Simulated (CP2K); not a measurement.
# Core excitations of imidazole, part 2 of 3

Aim: the absorption lines of gas-phase imidazole (N K edge), atom by atom, and how they depend on functional, basis and the core-level correction. Measured (gas-phase electron energy loss (literature), quoted in Core Shell Investigation of 2-nitroimidazole, pmc:6454003, 2019): pyridine-like N 1s → π* (here N5 (bonded to 2 C)) at 399.9 eV and pyrrole-like N–H 1s → π* (here N3 (bonded to 2 C and H)) at 402.3 eV.

CP2K 2026.2; core excitations of imidazole by linear-response TDDFT with core-valence separation.

So far. Step 2 (Relaxing the start structure): The optimisation converged. Bond lengths (Å): C1–C2 1.378, C1–N5 1.382, C2–N3 1.383, N3–C4 1.373, C4–N5 1.324, C–H 1.083 to 1.085, N–H 1.014.

## (4) GW2X correction, N K edge

Level of this step: core excitations by linear-response TDDFT with core-valence separation, all-electron GAPW, PBEh(45%), GW2X correction of the core level (CP2K).

Changed: GW2X switched on. The orbitals of the earlier run with this functional and basis are copied in, so most of the SCF is skipped.

Contents of run.inp:

```
&GLOBAL
  PROJECT mol
  RUN_TYPE ENERGY
  PRINT_LEVEL LOW
&END GLOBAL
&FORCE_EVAL
  &DFT
    BASIS_SET_FILE_NAME EMSL_BASIS_SETS
    POTENTIAL_FILE_NAME POTENTIAL
    AUTO_BASIS RI_XAS MEDIUM
    CHARGE 0
    &MGRID
      CUTOFF 300
      REL_CUTOFF 50
      NGRIDS 5
    &END MGRID
    &QS
      METHOD GAPW
    &END QS
    &POISSON
      PERIODIC NONE
      PSOLVER WAVELET
    &END POISSON
    &SCF
      SCF_GUESS RESTART
      EPS_SCF 1.0E-07
      MAX_SCF 60
    &END SCF
    &XC
      &XC_FUNCTIONAL
        &HYB_GGA_XC_PBEH
          _BETA 0.45
        &END HYB_GGA_XC_PBEH
      &END XC_FUNCTIONAL
      &HF
        FRACTION 0.45
        &MEMORY
          MAX_MEMORY 3600
        &END MEMORY
      &END HF
    &END XC
    &XAS_TDP
      &DONOR_STATES
        DEFINE_EXCITED BY_INDEX
        ATOM_LIST 3 5
        STATE_TYPES 1s 1s
        N_SEARCH 5
        LOCALIZE
      &END DONOR_STATES
      TAMM_DANCOFF T
      N_EXCITED 30
      GRID N 150 200
      &KERNEL
        RI_REGION 3
        &XC_FUNCTIONAL
          &HYB_GGA_XC_PBEH
            _BETA 0.45
          &END HYB_GGA_XC_PBEH
        &END XC_FUNCTIONAL
        &EXACT_EXCHANGE
          FRACTION 0.45
        &END EXACT_EXCHANGE
      &END KERNEL
      &GW2X
      &END GW2X
    &END XAS_TDP
    &LOCALIZE
    &END LOCALIZE
  &END DFT
  &SUBSYS
    &CELL
      ABC 13 13 13
      PERIODIC NONE
    &END CELL
    &TOPOLOGY
      &CENTER_COORDINATES
      &END CENTER_COORDINATES
    &END TOPOLOGY
    &COORD
      C    -0.813101   -0.936268    0.078256
      C    -0.899683    0.409895   -0.203552
      N     0.398629    0.878971   -0.123239
      C     1.199601   -0.188869    0.197837
      N     0.496066   -1.302797    0.329066
      H    -1.618321   -1.662454    0.118202
      H    -1.733653    1.058655   -0.441641
      H     0.696930    1.836003   -0.276532
      H     2.273532   -0.093137    0.321603
    &END COORD
    &KIND C
      BASIS_SET aug-cc-pVDZ
      POTENTIAL ALL
    &END KIND
    &KIND N
      BASIS_SET aug-cc-pVDZ
      POTENTIAL ALL
    &END KIND
    &KIND H
      BASIS_SET aug-cc-pVDZ
      POTENTIAL ALL
    &END KIND
  &END SUBSYS
&END FORCE_EVAL
```

Command:

```
OMP_NUM_THREADS=2 cp2k.psmp -i run.inp -o run.out
```

Numbers of over 12 decimals in the logs are rounded to 6 here.

Output:

```text
 [... SCF ...]
 Total energy:                                              -226.003453
 [...]
  # Start of calculations for donor state of type 1s for atom   3 of kind N
    The following localized MO(s) have been associated with the donor state(s)
    based on the overlap with the components of a minimal STO basis:
                                             Spin   MO index     overlap(sum)
                                                1          1          0.99273
    The next best overlap for spin 1 is 0.00000 for MO with index    1
    Mulliken population analysis retricted to the associated MO(s) yields:
                                                  Spin  MO index     charge
                                                     1         1      0.993
    - GW2X correction for donor MO with spin  1 and MO index    1:
                             iteration                convergence (eV)
                                     1                       14.398783
                                     2                        3.384253
                                     3                        0.067951
                                     4                        0.000023
      Final GW2X shift for this donor MO (eV):   4.917213
    Calculations done:
    First singlet XAS excitation energy (eV):                403.165228
    Ionization potentials for XPS (GW2X):                    407.125012
  # Start of calculations for donor state of type 1s for atom   5 of kind N
    The following localized MO(s) have been associated with the donor state(s)
    based on the overlap with the components of a minimal STO basis:
                                             Spin   MO index     overlap(sum)
                                                1          2          0.99282
    The next best overlap for spin 1 is 0.00000 for MO with index    1
    Mulliken population analysis retricted to the associated MO(s) yields:
                                                  Spin  MO index     charge
                                                     1         2      0.993
    - GW2X correction for donor MO with spin  1 and MO index    2:
                             iteration                convergence (eV)
                                     1                       14.059443
                                     2                        3.688607
                                     3                        0.088895
                                     4                        0.000043
      Final GW2X shift for this donor MO (eV):   4.950458
    Calculations done:
    First singlet XAS excitation energy (eV):                400.691610
    Ionization potentials for XPS (GW2X):                    405.031285
  !===========================================================================!
  !     End of TDDFPT driven X-rays absorption spectroscopy calculations      !
  !===========================================================================!
 ENERGY| Total FORCE_EVAL ( QS ) energy [hartree]           -224.834870
```

It took 22 s on 2 threads of Arm Neoverse V1, shared host; peak memory 1.6 GiB; 36 s of CPU time.

The closing ENERGY line (-224.835 Ha) differs from the SCF total energy (-226.003 Ha); it is printed after the GW2X step and isn't used here.

Against PBEh(45%) in aug-cc-pVDZ, the leading lines move by +4.92 eV (N3, to 403.17) and +4.95 eV (N5, to 400.69).

```
atom  GW2X shift (eV)  core ionisation energy (eV)  leading line (eV)  term value (eV)
  N3             4.92                       407.13             403.17             3.96
  N5             4.95                       405.03             400.69             4.34
```

## (5) Another functional, N K edge

Changed: functional from PBEh(45%) to PBE.

Contents of run.inp:

```
&GLOBAL
  PROJECT mol
  RUN_TYPE ENERGY
  PRINT_LEVEL LOW
&END GLOBAL
&FORCE_EVAL
  &DFT
    BASIS_SET_FILE_NAME EMSL_BASIS_SETS
    POTENTIAL_FILE_NAME POTENTIAL
    AUTO_BASIS RI_XAS MEDIUM
    CHARGE 0
    &MGRID
      CUTOFF 300
      REL_CUTOFF 50
      NGRIDS 5
    &END MGRID
    &QS
      METHOD GAPW
    &END QS
    &POISSON
      PERIODIC NONE
      PSOLVER WAVELET
    &END POISSON
    &SCF
      SCF_GUESS ATOMIC
      EPS_SCF 1.0E-07
      MAX_SCF 60
    &END SCF
    &XC
      &XC_FUNCTIONAL
        &PBE
        &END PBE
      &END XC_FUNCTIONAL
    &END XC
    &XAS_TDP
      &DONOR_STATES
        DEFINE_EXCITED BY_INDEX
        ATOM_LIST 3 5
        STATE_TYPES 1s 1s
        N_SEARCH 5
        LOCALIZE
      &END DONOR_STATES
      TAMM_DANCOFF T
      N_EXCITED 30
      GRID N 150 200
      &KERNEL
        RI_REGION 3
        &XC_FUNCTIONAL
          &PBE
          &END PBE
        &END XC_FUNCTIONAL
      &END KERNEL
    &END XAS_TDP
    &LOCALIZE
    &END LOCALIZE
  &END DFT
  &SUBSYS
    &CELL
      ABC 13 13 13
      PERIODIC NONE
    &END CELL
    &TOPOLOGY
      &CENTER_COORDINATES
      &END CENTER_COORDINATES
    &END TOPOLOGY
    &COORD
      C    -0.813101   -0.936268    0.078256
      C    -0.899683    0.409895   -0.203552
      N     0.398629    0.878971   -0.123239
      C     1.199601   -0.188869    0.197837
      N     0.496066   -1.302797    0.329066
      H    -1.618321   -1.662454    0.118202
      H    -1.733653    1.058655   -0.441641
      H     0.696930    1.836003   -0.276532
      H     2.273532   -0.093137    0.321603
    &END COORD
    &KIND C
      BASIS_SET aug-cc-pVDZ
      POTENTIAL ALL
    &END KIND
    &KIND N
      BASIS_SET aug-cc-pVDZ
      POTENTIAL ALL
    &END KIND
    &KIND H
      BASIS_SET aug-cc-pVDZ
      POTENTIAL ALL
    &END KIND
  &END SUBSYS
&END FORCE_EVAL
```

Output:

```text
 [... SCF ...]
 Total energy:                                              -225.980838
 [...]
  # Start of calculations for donor state of type 1s for atom   3 of kind N
    The following localized MO(s) have been associated with the donor state(s)
    based on the overlap with the components of a minimal STO basis:
                                             Spin   MO index     overlap(sum)
                                                1          1          0.98948
[...]
Mulliken population analysis retricted to the associated MO(s) yields:
                                                  Spin  MO index     charge
                                                     1         2      0.989
    Calculations done:
    First singlet XAS excitation energy (eV):                379.784457
  !===========================================================================!
  !     End of TDDFPT driven X-rays absorption spectroscopy calculations      !
  !===========================================================================!
 ENERGY| Total FORCE_EVAL ( QS ) energy [hartree]           -225.980838
```

Run time: 57 s. Hardware: 2 threads; peak memory 1.2 GiB; 90 s of CPU time.

For N3 and N5 the rule picks another line of the list in the two runs, so no shift is given.

## (6) Another basis, N K edge

Changed: basis from aug-cc-pVDZ to 6-31G*.

Contents of run.inp:

```
&GLOBAL
  PROJECT mol
  RUN_TYPE ENERGY
  PRINT_LEVEL LOW
&END GLOBAL
&FORCE_EVAL
  &DFT
    BASIS_SET_FILE_NAME EMSL_BASIS_SETS
    POTENTIAL_FILE_NAME POTENTIAL
    AUTO_BASIS RI_XAS MEDIUM
    CHARGE 0
    &MGRID
      CUTOFF 300
      REL_CUTOFF 50
      NGRIDS 5
    &END MGRID
    &QS
      METHOD GAPW
    &END QS
    &POISSON
      PERIODIC NONE
      PSOLVER WAVELET
    &END POISSON
    &SCF
      SCF_GUESS ATOMIC
      EPS_SCF 1.0E-07
      MAX_SCF 60
    &END SCF
    &XC
      &XC_FUNCTIONAL
        &HYB_GGA_XC_PBEH
          _BETA 0.45
        &END HYB_GGA_XC_PBEH
      &END XC_FUNCTIONAL
      &HF
        FRACTION 0.45
        &MEMORY
          MAX_MEMORY 3600
        &END MEMORY
      &END HF
    &END XC
    &XAS_TDP
      &DONOR_STATES
        DEFINE_EXCITED BY_INDEX
        ATOM_LIST 3 5
        STATE_TYPES 1s 1s
        N_SEARCH 5
        LOCALIZE
      &END DONOR_STATES
      TAMM_DANCOFF T
      N_EXCITED 30
      GRID N 150 200
      &KERNEL
        RI_REGION 3
        &XC_FUNCTIONAL
          &HYB_GGA_XC_PBEH
            _BETA 0.45
          &END HYB_GGA_XC_PBEH
        &END XC_FUNCTIONAL
        &EXACT_EXCHANGE
          FRACTION 0.45
        &END EXACT_EXCHANGE
      &END KERNEL
    &END XAS_TDP
    &LOCALIZE
    &END LOCALIZE
  &END DFT
  &SUBSYS
    &CELL
      ABC 13 13 13
      PERIODIC NONE
    &END CELL
    &TOPOLOGY
      &CENTER_COORDINATES
      &END CENTER_COORDINATES
    &END TOPOLOGY
    &COORD
      C    -0.813101   -0.936268    0.078256
      C    -0.899683    0.409895   -0.203552
      N     0.398629    0.878971   -0.123239
      C     1.199601   -0.188869    0.197837
      N     0.496066   -1.302797    0.329066
      H    -1.618321   -1.662454    0.118202
      H    -1.733653    1.058655   -0.441641
      H     0.696930    1.836003   -0.276532
      H     2.273532   -0.093137    0.321603
    &END COORD
    &KIND C
      BASIS_SET 6-31G*
      POTENTIAL ALL
    &END KIND
    &KIND N
      BASIS_SET 6-31G*
      POTENTIAL ALL
    &END KIND
    &KIND H
      BASIS_SET 6-31G*
      POTENTIAL ALL
    &END KIND
  &END SUBSYS
&END FORCE_EVAL
```

Output:

```text
 [... SCF ...]
 Total energy:                                              -225.964035
 [...]
  # Start of calculations for donor state of type 1s for atom   3 of kind N
    The following localized MO(s) have been associated with the donor state(s)
    based on the overlap with the components of a minimal STO basis:
                                             Spin   MO index     overlap(sum)
                                                1          1          0.99766
[...]
Mulliken population analysis retricted to the associated MO(s) yields:
                                                  Spin  MO index     charge
                                                     1         2      0.998
    Calculations done:
    First singlet XAS excitation energy (eV):                395.787480
  !===========================================================================!
  !     End of TDDFPT driven X-rays absorption spectroscopy calculations      !
  !===========================================================================!
 ENERGY| Total FORCE_EVAL ( QS ) energy [hartree]           -225.964035
```

Wall time 38 s (2 threads); peak memory 1.2 GiB.

Against PBEh(45%) in aug-cc-pVDZ, the leading lines move by +0.15 eV (N3, to 398.40) and +0.05 eV (N5, to 395.79). The next line of N3 over the strength cut lies 1.59 eV higher, against 0.94.

```
                    atom  energy (eV)  states  strength, one atom
N3 (bonded to 2 C and H)       398.40       1              0.0343
                               399.99       1              0.0262
                               403.15       1              0.0080
                               403.56       1              0.0432
      N5 (bonded to 2 C)       395.79       1              0.0512
                               398.68       1              0.0026
                               400.66       1              0.0037
                               401.55       1              0.0095
```

## (7) Full TDDFT, N K edge

Changed: the Tamm–Dancoff approximation dropped. The orbitals of the earlier run with this functional and basis are copied in, so most of the SCF is skipped.

Contents of run.inp:

```
&GLOBAL
  PROJECT mol
  RUN_TYPE ENERGY
  PRINT_LEVEL LOW
&END GLOBAL
&FORCE_EVAL
  &DFT
    BASIS_SET_FILE_NAME EMSL_BASIS_SETS
    POTENTIAL_FILE_NAME POTENTIAL
    AUTO_BASIS RI_XAS MEDIUM
    CHARGE 0
    &MGRID
      CUTOFF 300
      REL_CUTOFF 50
      NGRIDS 5
    &END MGRID
    &QS
      METHOD GAPW
    &END QS
    &POISSON
      PERIODIC NONE
      PSOLVER WAVELET
    &END POISSON
    &SCF
      SCF_GUESS RESTART
      EPS_SCF 1.0E-07
      MAX_SCF 60
    &END SCF
    &XC
      &XC_FUNCTIONAL
        &HYB_GGA_XC_PBEH
          _BETA 0.45
        &END HYB_GGA_XC_PBEH
      &END XC_FUNCTIONAL
      &HF
        FRACTION 0.45
        &MEMORY
          MAX_MEMORY 3600
        &END MEMORY
      &END HF
    &END XC
    &XAS_TDP
      &DONOR_STATES
        DEFINE_EXCITED BY_INDEX
        ATOM_LIST 3 5
        STATE_TYPES 1s 1s
        N_SEARCH 5
        LOCALIZE
      &END DONOR_STATES
      TAMM_DANCOFF F
      N_EXCITED 30
      GRID N 150 200
      &KERNEL
        RI_REGION 3
        &XC_FUNCTIONAL
          &HYB_GGA_XC_PBEH
            _BETA 0.45
          &END HYB_GGA_XC_PBEH
        &END XC_FUNCTIONAL
        &EXACT_EXCHANGE
          FRACTION 0.45
        &END EXACT_EXCHANGE
      &END KERNEL
    &END XAS_TDP
    &LOCALIZE
    &END LOCALIZE
  &END DFT
  &SUBSYS
    &CELL
      ABC 13 13 13
      PERIODIC NONE
    &END CELL
    &TOPOLOGY
      &CENTER_COORDINATES
      &END CENTER_COORDINATES
    &END TOPOLOGY
    &COORD
      C    -0.813101   -0.936268    0.078256
      C    -0.899683    0.409895   -0.203552
      N     0.398629    0.878971   -0.123239
      C     1.199601   -0.188869    0.197837
      N     0.496066   -1.302797    0.329066
      H    -1.618321   -1.662454    0.118202
      H    -1.733653    1.058655   -0.441641
      H     0.696930    1.836003   -0.276532
      H     2.273532   -0.093137    0.321603
    &END COORD
    &KIND C
      BASIS_SET aug-cc-pVDZ
      POTENTIAL ALL
    &END KIND
    &KIND N
      BASIS_SET aug-cc-pVDZ
      POTENTIAL ALL
    &END KIND
    &KIND H
      BASIS_SET aug-cc-pVDZ
      POTENTIAL ALL
    &END KIND
  &END SUBSYS
&END FORCE_EVAL
```

Output:

```text
 [... SCF ...]
 Total energy:                                              -226.003453
 [...]
  # Start of calculations for donor state of type 1s for atom   3 of kind N
    The following localized MO(s) have been associated with the donor state(s)
    based on the overlap with the components of a minimal STO basis:
                                             Spin   MO index     overlap(sum)
                                                1          1          0.99273
[...]
Mulliken population analysis retricted to the associated MO(s) yields:
                                                  Spin  MO index     charge
                                                     1         2      0.993
    Calculations done:
    First singlet XAS excitation energy (eV):                395.740107
  !===========================================================================!
  !     End of TDDFPT driven X-rays absorption spectroscopy calculations      !
  !===========================================================================!
 ENERGY| Total FORCE_EVAL ( QS ) energy [hartree]           -226.003453
```

It took 20 s on 2 threads; peak memory 1.5 GiB.

Against PBEh(45%) in aug-cc-pVDZ, the leading lines stay where they were.

(Continued in part 3 of 3.)

[Banner, clock and machine lines of the logs are left out without a mark of their own.]

[Logs are printed without paths, hosts, clocks, repeated set-up lines and the standing remarks that a program may print on its own settings, such as how far it seeks lower states.]

[Hosts, paths, dates, database ids (printed as entryN), source tags and the programs' standing remarks are cut or masked in the printed files.]
